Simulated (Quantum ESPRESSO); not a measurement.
## Selenium (P3_121): what a setting does to the phonons

Which settings are enough for the phonons of Selenium (P3_121)?

Method: DFT LDA, scalar-relativistic, plane waves, GBRV ultrasoft pseudopotentials, in Quantum ESPRESSO 7.5.

**1. Set-up**

Symmetry: P3_121, No. 152, trigonal system. The conventional cell has a = 4.366 Å, b = 4.366 Å, c = 4.954 Å, α = 90.00°, β = 90.00°, γ = 120.00°. Nearest to Se lie 2 Se at 2.37 Å.

**2. A probe with smearing**

A cheap run with smearing and empty bands tells whether the crystal has a gap, which decides between fixed occupations and smearing later on.

Input file probe.in:

```
&CONTROL
  calculation = 'scf'
  prefix      = 'x'
  outdir      = './tmp'
  pseudo_dir  = './pseudo'
  tprnfor     = .true.
  tstress     = .true.
  verbosity   = 'high'
/
&SYSTEM
  ibrav       = 4
  celldm(1)   = 8.25092221
  celldm(3)   = 1.13453346
  nat         = 3
  ntyp        = 1
  ecutwfc     = 40.0
  ecutrho     = 240.0
  occupations = 'smearing'
  smearing    = 'gaussian'
  degauss     = 0.01
/
&ELECTRONS
  conv_thr         = 1.0d-07
  mixing_beta      = 0.7
  electron_maxstep = 100
/
ATOMIC_SPECIES
 Se     78.9710  Se.upf
ATOMIC_POSITIONS crystal
 Se     0.225400000   0.000000000   0.333333330
 Se     0.000000000   0.225400000   0.666666670
 Se     0.774600000   0.774600000   0.000000000
K_POINTS automatic
 6 6 4 0 0 0
```

The run is started by

```sh
> OMP_NUM_THREADS=1 mpirun -n 8 pw.x -nk 8 -in probe.in > probe.out
```

The log of the run:

```text
[banners, grids, parts of the stress and lines that vanish by symmetry left out]
Program PWSCF v.7.5
     bravais-lattice index     =            4
     lattice parameter (alat)  =       8.2509  a.u.
[...]
kinetic-energy cutoff     =      40.0000  Ry
     charge density cutoff     =     240.0000  Ry
     scf convergence threshold =      1.0E-07
[...]
Exchange-correlation= SLA  PZ   NOGX NOGC
                           (   1   1   0   0   0   0   0)
[...]
6 Sym. Ops. (no inversion) found ( 4 have fractional translation)
[...]
(     0          1          0      )
                  (     0          0          1      )
[...]
(  0.0000000  1.0000000  0.0000000 )
                  (  0.0000000  0.0000000  1.0000000 )
[...]
(    -1         -1          0      )       (  0.0000000 )
[...]
(     1          0          0      )
                  (     0          0         -1      )
[...]
(  0.8660254  0.5000000  0.0000000 )
                  (  0.0000000  0.0000000 -1.0000000 )
[...]
number of k points=    24  Gaussian smearing, width (Ry)=  0.0100
[...]
End of self-consistent calculation
[...]
the Fermi energy is     4.9559 ev
!    total energy              =    -129.55331553 Ry
[...]
convergence has been achieved in   6 iterations
[...]
atom    1 type  1   force =     0.00931379   -0.00000000    0.00000000
     atom    2 type  1   force =    -0.00465689    0.00806597    0.00000000
     atom    3 type  1   force =    -0.00465689   -0.00806597    0.00000000
[...]
Total force =     0.016132     Total SCF correction =     0.000134
[...]
total   stress  (Ry/bohr**3)                   (kbar)     P=      -12.68
[...]
XML data file, charge density, pseudopotentials, collected wavefunctions

   JOB DONE.
```

The job ended after 2.6 s (8 MPI ranks of Arm Neoverse V2, shared host; 20 s of CPU time).

Numbers from this step:

```yaml
volume_per_atom: 27.26 Å³
pressure: -1.268 GPa
gap_on_the_k_mesh: 0.9121 eV
```

A gap of 0.91 eV opens on this mesh, so the crystal is taken as an insulator; the start stands at -1.3 GPa.

**3. Relaxation**

The relaxation runs at a cutoff a fifth above that of the response, since stress converges more slowly with the basis than frequencies do. Forces and stress are brought to rest with tight thresholds.

Input file relax.in:

```
&CONTROL
  calculation   = 'vc-relax'
  prefix        = 'x'
  outdir        = './tmp'
  pseudo_dir    = './pseudo'
  tprnfor       = .true.
  tstress       = .true.
  forc_conv_thr = 2.0d-05
  etot_conv_thr = 1.0d-07
  nstep         = 40
/
&SYSTEM
  ibrav       = 4
  celldm(1)   = 8.25092221
  celldm(3)   = 1.13453346
  nat         = 3
  ntyp        = 1
  ecutwfc     = 48
  ecutrho     = 288.0
  occupations = 'fixed'
  nbnd        = 11
/
&ELECTRONS
  conv_thr         = 1.0d-11
  mixing_beta      = 0.7
  electron_maxstep = 100
/
&IONS
/
&CELL
  press_conv_thr = 0.2
/
ATOMIC_SPECIES
 Se     78.9710  Se.upf
ATOMIC_POSITIONS crystal
 Se     0.225400000   0.000000000   0.333333330
 Se     0.000000000   0.225400000   0.666666670
 Se     0.774600000   0.774600000   0.000000000
K_POINTS automatic
 6 6 4 0 0 0
```

The run is started by

```sh
> OMP_NUM_THREADS=1 mpirun -n 8 pw.x -nk 8 -in relax.in > relax.out
```

The log of the run:

```text
[banners, grids, parts of the stress and lines that vanish by symmetry left out]
[banner, memory and clock lines left out]
Program PWSCF v.7.5

[...]
kinetic-energy cutoff     =      48.0000  Ry
     charge density cutoff     =     288.0000  Ry
     scf convergence threshold =      1.0E-11
[...]
energy convergence thresh.=      1.0E-07
     force convergence thresh. =      2.0E-05
     press convergence thresh. =      2.0E-01
     Exchange-correlation= SLA  PZ   NOGX NOGC
                           (   1   1   0   0   0   0   0)
[...]
6 Sym. Ops. (no inversion) found ( 4 have fractional translation)
[...]
number of k points=    24
[...]
End of self-consistent calculation
[...]
highest occupied, lowest unoccupied level (ev):     4.4956    5.4080
!    total energy              =    -129.55350776 Ry
[...]
convergence has been achieved in   8 iterations
[...]
atom    1 type  1   force =     0.00928433   -0.00000000    0.00000000
     atom    2 type  1   force =    -0.00464216    0.00804046    0.00000000
     atom    3 type  1   force =    -0.00464216   -0.00804046    0.00000000
     Total force =     0.016081     Total SCF correction =     0.000000
[...]
total   stress  (Ry/bohr**3)                   (kbar)     P=      -12.29
[...]
number of bfgs steps    =   0
[...]
CELL_PARAMETERS (alat=  8.25092221)
[...]
ATOMIC_POSITIONS (crystal)
Se               0.2265252475        0.0000000000        0.3333333300
Se              -0.0000000000        0.2265252475        0.6666666700
Se               0.7734747525        0.7734747525        0.0000000000
[...]
New effective cutoffs (rho, wfc):  289.51   48.27
[...]
End of self-consistent calculation
[...]
highest occupied, lowest unoccupied level (ev):     4.5705    5.4766
!    total energy              =    -129.55412618 Ry
[...]
convergence has been achieved in   6 iterations
[...]
atom    1 type  1   force =     0.00870332    0.00000000    0.00000000
     atom    2 type  1   force =    -0.00435166    0.00753730   -0.00000000
     atom    3 type  1   force =    -0.00435166   -0.00753730    0.00000000
     Total force =     0.015075     Total SCF correction =     0.000001
[...]
total   stress  (Ry/bohr**3)                   (kbar)     P=      -12.25
[...]
number of bfgs steps    =   1
[...]
WARNING: bfgs curvature condition failed, Theta= 0.821
[...]
CELL_PARAMETERS (alat=  8.25092221)
[...]
ATOMIC_POSITIONS (crystal)
Se               0.2281688570        0.0000000000        0.3333333300
[...]
New effective cutoffs (rho, wfc):  291.98   48.69
[...]
End of self-consistent calculation
[...]
highest occupied, lowest unoccupied level (ev):     4.6839    5.5796
!    total energy              =    -129.55501448 Ry
[...]
convergence has been achieved in   6 iterations
[...]
atom    1 type  1   force =     0.00799634   -0.00000000    0.00000000
     atom    2 type  1   force =    -0.00399817    0.00692503   -0.00000000
     atom    3 type  1   force =    -0.00399817   -0.00692503    0.00000000
     Total force =     0.013850     Total SCF correction =     0.000001
[...]
total   stress  (Ry/bohr**3)                   (kbar)     P=      -11.97
[...]
number of bfgs steps    =   2
[...]
CELL_PARAMETERS (alat=  8.25092221)
[...]
total   stress  (Ry/bohr**3)                   (kbar)     P=       -2.67
[...]
number of bfgs steps    =  12
[...]
highest occupied, lowest unoccupied level (ev):     6.6631    6.9281
!    total energy              =    -129.56488294 Ry
[...]
convergence has been achieved in   6 iterations
[...]
Total force =     0.001604     Total SCF correction =     0.000001
[...]
total   stress  (Ry/bohr**3)                   (kbar)     P=       -0.84
[...]
number of bfgs steps    =  13
[...]
highest occupied, lowest unoccupied level (ev):     6.6383    6.9145
!    total energy              =    -129.56489400 Ry
[...]
convergence has been achieved in   5 iterations
[...]
Total force =     0.000017     Total SCF correction =     0.000003
[...]
total   stress  (Ry/bohr**3)                   (kbar)     P=       -0.01
[...]
number of bfgs steps    =  14
[...]
New effective cutoffs (rho, wfc):  352.04   58.67
[...]
highest occupied, lowest unoccupied level (ev):     6.6337    6.9149
!    total energy              =    -129.56489432 Ry
[...]
convergence has been achieved in   6 iterations
[...]
atom    2 type  1   force =    -0.00000590    0.00001022   -0.00000000
     atom    3 type  1   force =    -0.00000590   -0.00001022    0.00000000
     Total force =     0.000020     Total SCF correction =     0.000000
[...]
total   stress  (Ry/bohr**3)                   (kbar)     P=        0.01
[...]
number of bfgs steps    =  15
[...]
CELL_PARAMETERS (alat=  8.25092221)
[...]
ATOMIC_POSITIONS (crystal)
[...]
New effective cutoffs (rho, wfc):  352.00   58.67
[...]
End of self-consistent calculation
[...]
highest occupied, lowest unoccupied level (ev):     6.6331    6.9151
!    total energy              =    -129.56489432 Ry
[...]
convergence has been achieved in   5 iterations
[...]
atom    1 type  1   force =     0.00000040   -0.00000000    0.00000000
     atom    2 type  1   force =    -0.00000020    0.00000034   -0.00000000
     atom    3 type  1   force =    -0.00000020   -0.00000034   -0.00000000
     Total force =     0.000001     Total SCF correction =     0.000000
[...]
total   stress  (Ry/bohr**3)                   (kbar)     P=        0.00
[...]
bfgs converged in  17 scf cycles and  16 bfgs steps
[...]
End of BFGS Geometry Optimization
     Final enthalpy           =    -129.5648943234 Ry
     File ./tmp/x.bfgs deleted, as requested
[...]
CELL_PARAMETERS (alat=  8.25092221)
[...]
ATOMIC_POSITIONS (crystal)
[...]
Se              -0.0000000000        0.2558198787        0.6666666700
Se               0.7441801213        0.7441801213        0.0000000000
[...]
Final scf calculation at the relaxed structure.
[...]
kinetic-energy cutoff     =      48.0000  Ry
     charge density cutoff     =     288.0000  Ry
     scf convergence threshold =      1.0E-13
[...]
press convergence thresh. =      2.0E-01
     Exchange-correlation= SLA  PZ   NOGX NOGC
                           (   1   1   0   0   0   0   0)
[...]
6 Sym. Ops. (no inversion) found ( 4 have fractional translation)
[...]
number of k points=    24
[...]
End of self-consistent calculation
[...]
highest occupied, lowest unoccupied level (ev):     6.6332    6.9151
!    total energy              =    -129.56485286 Ry
[...]
convergence has been achieved in  10 iterations
[...]
atom    1 type  1   force =     0.00000305   -0.00000000    0.00000000
     atom    2 type  1   force =    -0.00000152    0.00000264   -0.00000000
     atom    3 type  1   force =    -0.00000152   -0.00000264   -0.00000000
     Total force =     0.000005     Total SCF correction =     0.000000
[...]
total   stress  (Ry/bohr**3)                   (kbar)     P=        0.11
[...]
XML data file, charge density, pseudopotentials, collected wavefunctions
```

It took 40 s on 8 MPI ranks; 5.3 min of CPU time.

Relaxation path:

| step | energy less that of the first step (eV) | largest force (eV/Å) | pressure (GPa) | volume (Å³) |
| --- | --- | --- | --- | --- |
| 1 | 0.0000 | 0.2387 | -1.23 | 81.78 |
| 2 | -0.0084 | 0.2238 | -1.23 | 81.27 |
| 3 | -0.0205 | 0.2056 | -1.20 | 80.51 |
| 4 | -0.0374 | 0.1876 | -1.11 | 79.39 |
| 5 | -0.0607 | 0.1683 | -0.93 | 77.77 |
| 6 | -0.0908 | 0.1464 | -0.56 | 75.42 |
| 7 | -0.1232 | 0.1173 | 0.24 | 72.09 |
| 8 | -0.1371 | 0.0521 | 1.65 | 68.01 |
| 9 | -0.1426 | 0.0059 | 0.79 | 69.04 |
| 10 | -0.1476 | 0.0734 | 0.00 | 69.41 |
| 11 | -0.1502 | 0.1121 | -0.33 | 69.27 |
| 12 | -0.1521 | 0.1126 | -0.38 | 69.00 |
| 13 | -0.1538 | 0.0780 | -0.27 | 68.83 |
| 14 | -0.1548 | 0.0238 | -0.08 | 68.89 |
| 15 | -0.1549 | 0.0003 | 0.00 | 69.00 |
| 16 | -0.1549 | 0.0003 | 0.00 | 69.02 |
| 17 | -0.1549 | 0.0000 | 0.00 | 69.03 |
| 18 | -0.1544 | 0.0001 | 0.01 | 69.03 |

| conventional cell, symmetrised | before | after | change |
| --- | --- | --- | --- |
| a (Å) | 4.366 | 3.947 | -9.6 % |
| b (Å) | 4.366 | 3.947 | -9.6 % |
| c (Å) | 4.954 | 5.117 | +3.3 % |
| volume (Å³/atom) | 27.26 | 23.01 | -15.6 % |

The atoms that moved most (Å, as changes of fractional coordinates times the final cell):

| atom | dx | dy | dz | length |
| --- | --- | --- | --- | --- |
| Se1 | 0.120 | 0.000 | 0.000 | 0.120 |
| Se2 | -0.060 | 0.104 | 0.000 | 0.120 |
| Se3 | -0.060 | -0.104 | 0.000 | 0.120 |

Final coordinates:

```xyz
3
Lattice="3.9468 0.0000 0.0000 -1.9734 3.4181 0.0000 0.0000 0.0000 5.1167" Properties=species:S:1:pos:R:3 pbc="T T T"
Se    1.0097    0.0000    1.7056
Se   -0.5048    0.8744    3.4111
Se    1.4686    2.5437    0.0000
```

The last row of the table of steps is pw.x's closing run on a basis chosen anew for the final cell, so its energy can jump.

This step gave:

```
volume per atom   : 23.01 Å³
pressure          : 0.01133 GPa
gap on the k-mesh : 0.2819 eV
```

The volume changes by -15.6 % from the cell with which this run began.

**4. Ground state**

Perturbation theory inherits every error of the wavefunctions, so the threshold is set near the limit of the arithmetic. With a gap, occupations are fixed, which also allows the response to an electric field.

Input file scf.in:

```
&CONTROL
  calculation = 'scf'
  prefix      = 'x'
  outdir      = './tmp'
  pseudo_dir  = './pseudo'
  tprnfor     = .true.
  tstress     = .true.
/
&SYSTEM
  ibrav       = 4
  celldm(1)   = 7.45844195
  celldm(3)   = 1.29640328
  nat         = 3
  ntyp        = 1
  ecutwfc     = 40.0
  ecutrho     = 240.0
  occupations = 'fixed'
  nbnd        = 11
/
&ELECTRONS
  conv_thr         = 1.0d-12
  mixing_beta      = 0.7
  electron_maxstep = 100
/
ATOMIC_SPECIES
 Se     78.9710  Se.upf
ATOMIC_POSITIONS crystal
 Se     0.255819879   0.000000000   0.333333333
 Se     0.000000000   0.255819879   0.666666667
 Se     0.744180121   0.744180121   0.000000000
K_POINTS automatic
 6 6 4 0 0 0
```

The run is started by

```sh
> OMP_NUM_THREADS=1 mpirun -n 8 pw.x -nk 8 -in scf.in > scf.out
```

The log of the run:

```text
[banners, grids, parts of the stress and lines that vanish by symmetry left out]
[banner, memory and clock lines left out]
Program PWSCF v.7.5

[...]
kinetic-energy cutoff     =      40.0000  Ry
     charge density cutoff     =     240.0000  Ry
     scf convergence threshold =      1.0E-12
[...]
Exchange-correlation= SLA  PZ   NOGX NOGC
                           (   1   1   0   0   0   0   0)
[...]
6 Sym. Ops. (no inversion) found ( 4 have fractional translation)
[...]
number of k points=    24
[...]
End of self-consistent calculation
[...]
highest occupied, lowest unoccupied level (ev):     6.6335    6.9153
!    total energy              =    -129.56466304 Ry
[...]
convergence has been achieved in   9 iterations
[...]
atom    1 type  1   force =     0.00001544    0.00000000    0.00000000
     atom    2 type  1   force =    -0.00000772    0.00001337    0.00000000
     atom    3 type  1   force =    -0.00000772   -0.00001337   -0.00000000
     Total force =     0.000027     Total SCF correction =     0.000000
[...]
total   stress  (Ry/bohr**3)                   (kbar)     P=       -0.33
[...]
XML data file, charge density, pseudopotentials, collected wavefunctions
```

It took 2.5 s on 8 MPI ranks; 19 s of CPU time.

Read from the output:

```yaml
pressure: -0.03367 GPa
gap_on_the_k_mesh: 0.2818 eV
```

The cell stands at -0.034 GPa, close enough for phonons.

[end of part 1 of 9]

[Host names and launcher messages were left out of these logs when they were recorded.]

[Logs are printed without paths, hosts, clocks, repeated set-up lines and the standing remarks that a program may print on its own settings, such as how far it seeks lower states.]

[Hosts, paths, dates, database ids (printed as entryN), source tags and the programs' standing remarks are cut or masked in the printed files.]
